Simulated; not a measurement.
# WSe2 (layers cut from the bulk crystal): the gap up the ladder of methods, part 2 of 2

Wanted: a ladder of band gaps for WSe2 (layers cut from the bulk crystal), from density functionals to G0W0.

Density functionals, hybrids and G0W0, plane waves, PAW. Known limits of the many-body steps: finite bands, screening cutoff and k mesh; no spin-orbit coupling in G0W0; screening cutoff under 40 eV in some runs.

So far. Step 3 (PBEsol+SOC on the 6×6×1 mesh): Over mesh and listed points the gap is 0.859 eV, from k = Γ to k = (0.167, 0.167, 0.000). The least direct gap found is 1.453 eV, at k = (0.333, 0.333, 0.000). PBEsol+SOC against PBEsol: 0.859 − 0.929 = −0.070 eV, with the same mesh, set of files (read in its fully relativistic form for the spin-orbit run) and cutoff, and both edges at the same k points.

## 5. G0W0@PBEsol, 6×6×1 mesh, 660 empty bands, screening to 70 eV, PAW set soft_1 files

G0W0 replaces the xc potential by a self-energy built once from the orbitals of the start. Levels are corrected in the window of bands that the input names, at points of the mesh.

This step: G0W0 on PBEsol, plane waves, PAW; PAW set soft_1.

The input, input.yaml:

```yaml
crystal:
  lattice:
    - [3.2337893724, 0.0, 0.0]
    - [-1.6168946862, 2.800543747, 0.0]
    - [0.0, 0.0, 54.8]
  atoms:
    - { symbol: Se, position: [0.3333333333, 0.6666666667, 0.3559884775] }
    - { symbol: W, position: [0.6666666667, 0.3333333333, 0.3866714842] }
    - { symbol: Se, position: [0.3333333333, 0.6666666667, 0.4173668767] }
    - { symbol: Se, position: [0.6666666667, 0.3333333333, 0.4693430122] }
    - { symbol: W, position: [0.3333333333, 0.6666666667, 0.5] }
    - { symbol: Se, position: [0.6666666667, 0.3333333333, 0.5306569878] }
    - { symbol: Se, position: [0.3333333333, 0.6666666667, 0.5826331233] }
    - { symbol: W, position: [0.6666666667, 0.3333333333, 0.6133285158] }
    - { symbol: Se, position: [0.3333333333, 0.6666666667, 0.6440115225] }
  periodic: [true, true, false]
kpoints:
  mp_grid: { grid: [6, 6, 1] }
hamiltonian:
  xc: pbesol
  pseudopotentials: { kind: paw, paw: { folder: soft_1 }, xc_functional: pbe }
scf:
  occupations: { method: fixed }
  convergence: { dr2_threshold: 1.0e-10 }
gw:
  n_empty_bands: 660
  ecut_chi: 70.0
  qp_bands: [v3, c3]
  qp_kpoints: band_edges
  screening: { model: contour_deformation }
```

Command:

```console
> dft run input.yaml --threads 2 --pin off --max-ram 92160MiB --backend cuda --events-out ev --progress --plain --runs-dir out --devices 1 --max-vram 13GiB
```

Numbers of over 12 decimals in the logs are rounded to 6 here.

The program printed:

```text
GPUs: using 1 of 1 available (devices: 1).
[...]
GPU FFT provider: cuFFT
GPU libraries: cuBLAS 13.8.2, cuFFT 12.4.0, cuSOLVER 12.3.4
Crystal: 9 atoms, lattice volume = 496.289 Å³
Basis set: ecut = 420 eV, 9891 PW (Γ)
Bands: 83, of which v1, the nominal top of the filled ones, is band 69 counted from 1 (68 counted from 0)
Symmetry: 12 space group operations
[...]
k-points: 7 of 36 (time reversal used)
[...]
1    68     -5.5562   -18.9346     1.1631   -17.7899  0.7523    -5.5379    -5.5379  root
[...]
6    69     -4.9961   -18.6353     0.5214   -18.2112  0.7507    -4.8988    -4.8987  root
     6    70     -3.2800   -15.6189    -3.7576   -19.9808  0.7488    -2.6684    -2.6757  root
     6    71     -3.2648   -15.6124    -3.7562   -19.9900  0.7435    -2.6352    -2.6435  root
     6    72     -3.2643   -15.6054    -3.7565   -19.9833  0.7436    -2.6347    -2.6431  root
[key lines of the parts left out:]
SCF converged after 15 iterations
Free energy (F): -63323.241772 eV
Fermi energy:    -4.762522 eV
```

Elapsed: 98 s, on 1 × NVIDIA H100 80GB HBM3 (shared by 6 runs) with 2 threads of AMD EPYC 7R13 (Zen 3), shared host; peak memory 2.7 GiB.

This step gave:

```
bands summed                                    : 729
plane waves in the screening matrix             : 639
G0W0 gap over the corrected points              : 1.261 eV
k of the valence top                            : 0, 0, 0
k of the conduction bottom                      : 0.1667, 0.1667, 0
starting gap on the mesh                        : 0.9289 eV
Z at the valence top                            : 0.7559
Z at the conduction bottom                      : 0.7619
least direct G0W0 gap over the corrected points : 2.223 eV
```

Over 5 of 7 irreducible mesh points the G0W0 gap is 1.261 eV, from k = Γ to k = (0.167, 0.167, 0.000). The PBEsol gap of this run on the mesh is 0.929 eV. The two states that bound the G0W0 gap lie that far apart at the start, so the correction of the gap is 1.261 − 0.929 = +0.332 eV.

## 6. Gap and time by level

Each gap is the least one over the points named; times are wall times on shared hosts, not benchmarks. A G0W0 time includes the run's own self-consistent start. Runs with listed points see these and the mesh alone, so an edge that moves elsewhere is missed. Rows marked * are further runs, not shown as steps, whose inputs differ from the G0W0 step on the same start in the columns given; solver thresholds can differ too.

| level | mesh | files, cutoff | bands summed, screening | points | gap (eV) | valence top | conduction bottom | least direct gap (eV) | time |
| --- | --- | --- | --- | --- | --- | --- | --- | --- | --- |
| PBEsol | 6×6×1 | soft_1 PAW, 420 eV | - | mesh and path | 0.929 | Γ | (0.167, 0.167, 0.000) | 1.716 | 16 s |
| PBEsol+SOC | 6×6×1 | soft_1 PAW, 420 eV | - | mesh and listed points | 0.859 | Γ | (0.167, 0.167, 0.000) | 1.453 | 14 s |
| HSE06 | 6×6×1 | soft_1 PAW, 420 eV | - | mesh and listed points | 1.422 | Γ | (0.167, 0.167, 0.000) | 2.212 | 72 s |
| G0W0@PBEsol* | 6×6×1 | soft_1 PAW, 420 eV | 332, 38 eV | 5 of 7 irreducible mesh points | 1.194 | Γ | (0.167, 0.167, 0.000) | 2.251 | 34 s |
| G0W0@PBEsol | 6×6×1 | soft_1 PAW, 420 eV | 729, 70 eV | 5 of 7 irreducible mesh points | 1.261 | Γ | (0.167, 0.167, 0.000) | 2.223 | 98 s |

## 7. What came out

```yaml
pbesol_over_mesh_and_path: 0.929 eV
pbesol_soc_over_mesh_and_listed_points: 0.859 eV
hse06_over_mesh_and_listed_points: 1.422 eV
g0w0_pbesol_729_bands_6x6x1_over_5_of_7_irreducible_mesh_points: 1.261 eV
known_limits: finite bands, screening cutoff and k mesh; no spin-orbit coupling in G0W0; screening cutoff under 40 eV in some runs
```

**Reading.** The rows run from 0.859 eV (PBEsol+SOC) to 1.422 eV (HSE06). They differ in bands and screening cutoff of G0W0 and the points over which the gap was sought as well as in level, so only pairs that share these are like for like. PBEsol+SOC against PBEsol: 0.859 − 0.929 = −0.070 eV, with the same mesh, set of files (read in its fully relativistic form for the spin-orbit run) and cutoff, and both edges at the same k points. The spin-orbit run sees mesh and listed points alone, so its gap is an upper bound: the coupling can move an edge off these points, the more so as this crystal has no centre of inversion, and the change over the zone, its sign included where it is small, is not known. HSE06 against PBEsol: 1.422 − 0.929 = +0.493 eV, with the same mesh, files and cutoff, and both edges at the same k points. G0W0@PBEsol (729 bands, 6×6×1) moves the gap of its own start on the mesh by 1.261 − 0.929 = +0.332 eV, between the same two levels. Both edges that PBEsol shows over mesh and path lie at k points where levels were corrected. Levels at other points were not corrected, so a lower G0W0 gap elsewhere in the zone is not ruled out. What spin-orbit coupling does to the G0W0 levels was not computed, so no sum with the G0W0 gap is formed. For G0W0@PBEsol: from 332 bands and 38 eV to 729 bands and 70 eV the gap moves by 1.261 − 1.194 = +0.067 eV; bands and screening cutoff rise together, so their parts are not told apart. Two runs can't test a law of convergence, so the limit is not known. The G0W0 runs are scalar-relativistic. No pair of G0W0 runs that differ in the mesh alone is shown (6×6×1 is a supercell whose nearest images lie 19 Å apart), so the error from the mesh is not known here. G0W0 is shown with one set of atomic data (soft_1 PAW), so the error from the files is not known here. A screening cutoff under 40 eV is crude: G0W0@PBEsol with 332 bands at 38 eV.

[Paths, hosts, dates, memory and timing lines, banners, echoed tables and standing remarks are left out of the program output.]

[Logs are printed without paths, hosts, clocks, repeated set-up lines and the standing remarks that a program may print on its own settings, such as how far it seeks lower states.]

[Runs of the session that timed out or met a known fault of the program may be left out.]

[Cells called generated may have been cut or substituted from an entry of the Crystallography Open Database or the Materials Project.]

[Hosts, paths, dates, database ids (printed as entryN), source tags and the programs' standing remarks are cut or masked in the printed files.]
